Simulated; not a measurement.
# Tuning the hybrid under G0W0: LiTaO3 (R3c), part 2 of 2

How do the start's gap and the G0W0 gap of LiTaO3 (R3c) follow the exact-exchange fraction?

G0W0 on a series of starts, plane waves, PAW. Known limits of the many-body steps: not at the basis limit; no spin-orbit coupling.

So far. Step 5 (Start PBE with 30 % screened exact exchange): Against the run with 4×4×4 mesh, 440 empty bands, screening to 150 eV, PAW set soft_1 files on PBE with 20 % screened exact exchange, the gap moves by +0.23 eV, while the start moved by +0.64 eV.

### Step 6. Start PBE with 35 % screened exact exchange

This step: G0W0 on PBE, screened, (fraction 0.35, omega 0.2078 1/A), plane waves, PAW; PAW set soft_1.

Input file input.yaml:

```yaml
crystal:
  lattice:
    - [2.577, 1.4878316437, 4.5943333333]
    - [-2.577, 1.4878316437, 4.5943333333]
    - [0.0, -2.9756632874, 4.5943333333]
  atoms:
    - { symbol: Li, position: [0.2808, 0.2808, 0.2808] }
    - { symbol: Li, position: [0.7808, 0.7808, 0.7808] }
    - { symbol: Ta, position: [0.0009, 0.0009, 0.0009] }
    - { symbol: Ta, position: [0.5009, 0.5009, 0.5009] }
    - { symbol: O, position: [0.11927, 0.3637, 0.72643] }
    - { symbol: O, position: [0.72643, 0.11927, 0.3637] }
    - { symbol: O, position: [0.3637, 0.72643, 0.11927] }
    - { symbol: O, position: [0.22643, 0.8637, 0.61927] }
    - { symbol: O, position: [0.8637, 0.61927, 0.22643] }
    - { symbol: O, position: [0.61927, 0.22643, 0.8637] }
kpoints:
  mp_grid: { grid: [4, 4, 4] }
hamiltonian:
  xc:
    exchange: pbe
    correlation: pbe
    exx: { coeff: 0.35, omega: 0.2078 }
  pseudopotentials: { kind: paw, paw: { folder: soft_1 } }
scf:
  occupations: { method: fixed }
gw:
  n_empty_bands: 440
  ecut_chi: 150.0
  qp_bands: [v3, c3]
  qp_kpoints: band_edges
  screening: { model: contour_deformation }
```

Run with:

```console
> dft run input.yaml --threads 2 --pin off --max-ram 73728MiB --backend cuda --events-out ev --progress --plain --runs-dir out --devices 1 --max-vram 13GiB
```

Numbers of over 12 decimals in the logs are rounded to 6 here.

The program printed:

```text
GPUs: using 1 of 1 available (devices: 1).
[...]
GPU FFT provider: cuFFT
GPU libraries: cuBLAS 13.8.2, cuFFT 12.4.0, cuSOLVER 12.3.4
Crystal: 10 atoms, lattice volume = 105.692 Å³
Basis set: ecut = 420 eV, 2079 PW (Γ)
Bands: 44, of which v1, the nominal top of the filled ones, is band 34 counted from 1 (33 counted from 0)
Symmetry: 6 space group operations
[...]
k-points: 13 of 64 (time reversal used)
[...]
1    32      5.6337   -25.9632     3.9135   -22.3198  0.7950     5.9032     5.9039  root
     1    33      5.8239   -25.7657     3.9503   -22.0974  0.7927     6.1053     6.1060  root
[...]
12    34      5.6894   -25.8229     3.9545   -22.1460  0.7928     5.9664     5.9671  root
    12    35     13.6102   -13.2556    -4.5609   -18.2974  0.8262    14.0929    14.0910  root
    12    36     13.6102   -13.2556    -4.5609   -18.2974  0.8262    14.0929    14.0910  root
    12    37     13.9340   -14.4047    -4.5858   -19.5501  0.8187    14.4964    14.4937  root
[key lines of the parts left out:]
Free energy (F): -23693.224791 eV
Fermi energy:    6.006657 eV
```

Run time: 94 s. Hardware: 1 × NVIDIA H100 80GB HBM3 (shared by 6 runs) with 2 threads of AMD EPYC 7R13 (Zen 3), shared host; peak memory 2.2 GiB.

Numbers from this step:

```
bands summed                                 : 474
RPA ε∞ on this mesh (eigenvalues)            : 3.515, 3.515, 3.525
plane waves in the screening matrix          : 453
G0W0 gap on the mesh                         : 6.283 eV
k of the valence top                         : 0, 0, 0
k of the conduction bottom                   : 0, 0, 0
starting gap on the mesh                     : 6.098 eV
least direct G0W0 gap on the computed points : 6.283 eV
```

Against the run with 4×4×4 mesh, 440 empty bands, screening to 150 eV, PAW set soft_1 files on PBE with 30 % screened exact exchange, the gap moves by +0.11 eV, while the start moved by +0.33 eV.

### Step 7. Start PBE with 75 % screened exact exchange

This step: G0W0 on PBE, screened, (fraction 0.75, omega 0.2078 1/A), plane waves, PAW; PAW set soft_1.

input.yaml: that of step 6 with these lines changed.

```diff
@@ -22,3 +22,3 @@
     correlation: pbe
-    exx: { coeff: 0.35, omega: 0.2078 }
+    exx: { coeff: 0.75, omega: 0.2078 }
   pseudopotentials: { kind: paw, paw: { folder: soft_1 } }
```

The program printed:

```text
GPUs: using 1 of 1 available (devices: 1).
[...]
GPU FFT provider: cuFFT
GPU libraries: cuBLAS 13.8.2, cuFFT 12.4.0, cuSOLVER 12.3.4
Crystal: 10 atoms, lattice volume = 105.692 Å³
Basis set: ecut = 420 eV, 2079 PW (Γ)
Bands: 44, of which v1, the nominal top of the filled ones, is band 34 counted from 1 (33 counted from 0)
Symmetry: 6 space group operations
[...]
k-points: 13 of 64 (time reversal used)
[...]
1    32      3.6159   -26.1048     3.3255   -24.4993  0.8379     5.3214     5.3359  root
     1    33      3.8205   -25.8597     3.3661   -24.2212  0.8360     5.5332     5.5480  root
[...]
12    34      3.6626   -25.9242     3.3659   -24.2926  0.8361     5.3819     5.3969  root
    12    35     14.5720   -12.5665    -4.1477   -16.5544  0.8646    14.4124    14.4122  root
    12    36     14.5720   -12.5665    -4.1477   -16.5544  0.8646    14.4124    14.4122  root
    12    37     14.9313   -13.7357    -4.1704   -17.7877  0.8589    14.8129    14.8129  root
[key lines of the parts left out:]
Free energy (F): -23695.300352 eV
Fermi energy:    4.018077 eV
```

The job ended after 1.9 min (1 × NVIDIA H100 80GB HBM3 (shared by 6 runs) with 2 threads; peak memory 2.1 GiB).

This step gave:

```yaml
bands_summed: 474
rpa_eps_infinity_on_this_mesh_eigenvalues: 2.754, 2.763, 2.763
plane_waves_in_the_screening_matrix: 453
g0w0_gap_on_the_mesh: 7.108 eV
k_of_the_valence_top: 0, 0, 0
k_of_the_conduction_bottom: 0, 0, 0
starting_gap_on_the_mesh: 8.935 eV
least_direct_g0w0_gap_on_the_computed_points: 7.108 eV
```

Against the run with 4×4×4 mesh, 440 empty bands, screening to 150 eV, PAW set soft_1 files on PBE with 35 % screened exact exchange, the gap moves by +0.82 eV, while the start moved by +2.84 eV.

### Step 8. The series

All with 4×4×4 mesh, 440 empty bands, screening to 150 eV, PAW set soft_1 files. The hybrids mix exact exchange into PBE, at short range alone; the row at zero is PBE. Times are wall times on 1 × NVIDIA H100 80GB HBM3 (shared by 6 runs) with 2 threads of AMD EPYC 7R13 (Zen 3), shared host, good to a factor of about two.

```
exact-exchange fraction  starting gap (eV)  G0W0 gap (eV)  shift (eV)  mean RPA ε∞     time
                      0               3.94           5.44       +1.50         4.76     43 s
                    0.1               4.52           5.70       +1.17         4.32  1.7 min
                    0.2               5.13           5.94       +0.81         3.95     94 s
                    0.3               5.77           6.17       +0.40         3.65    2 min
                   0.35               6.10           6.28       +0.19         3.52     94 s
                   0.75               8.93           7.11       −1.83         2.76  1.9 min
```

The parts of the quasiparticle energy at the two band edges (eV; QP = start + Σx + Σc − Vxc):

```
                                  run               edge  start      Σx     Σc     Vxc     Z     QP
                                  PBE        valence top   7.60  -26.04   4.53  -20.84  0.74   6.93
                                  PBE  conduction bottom  11.54  -13.63  -4.66  -19.13  0.80  12.37
PBE with 75 % screened exact exchange        valence top   4.02  -26.18   3.34  -24.56  0.84   5.75
PBE with 75 % screened exact exchange  conduction bottom  12.95  -12.32  -4.06  -16.28  0.87  12.85
```

For a hybrid start, Vxc holds its share of exact exchange.

### Step 9. Results

| Property | Result |
| --- | --- |
| PBE | start 3.94 eV, G0W0 5.44 eV |
| PBE with 10 % screened exact exchange | start 4.52 eV, G0W0 5.70 eV |
| PBE with 20 % screened exact exchange | start 5.13 eV, G0W0 5.94 eV |
| PBE with 30 % screened exact exchange | start 5.77 eV, G0W0 6.17 eV |
| PBE with 35 % screened exact exchange | start 6.10 eV, G0W0 6.28 eV |
| PBE with 75 % screened exact exchange | start 8.93 eV, G0W0 7.11 eV |
| known limits | not at the basis limit; no spin-orbit coupling |

What this shows: From 0 to 0.75 the starting gap changes by +4.99 eV and the G0W0 gap by +1.66 eV, while the mean ε∞ goes from 4.76 to 2.76. The correction changes sign near 0.39, where start and G0W0 agree at about 6.36 eV. Bands and cutoff are finite, so the gap is not at the basis limit. The miss can reach some tenths of an eV and take either sign; the mesh is an error of its own. The many-body steps are scalar-relativistic: spin-orbit coupling is not in them.

[Paths, hosts, dates, memory and timing lines, banners, echoed tables and standing remarks are left out of the program output.]

[Logs are printed without paths, hosts, clocks, repeated set-up lines and the standing remarks that a program may print on its own settings, such as how far it seeks lower states.]

[Runs of the session that timed out or met a known fault of the program may be left out.]

[Cells called generated may have been cut or substituted from an entry of the Crystallography Open Database or the Materials Project.]

[Hosts, paths, dates, database ids (printed as entryN), source tags and the programs' standing remarks are cut or masked in the printed files.]
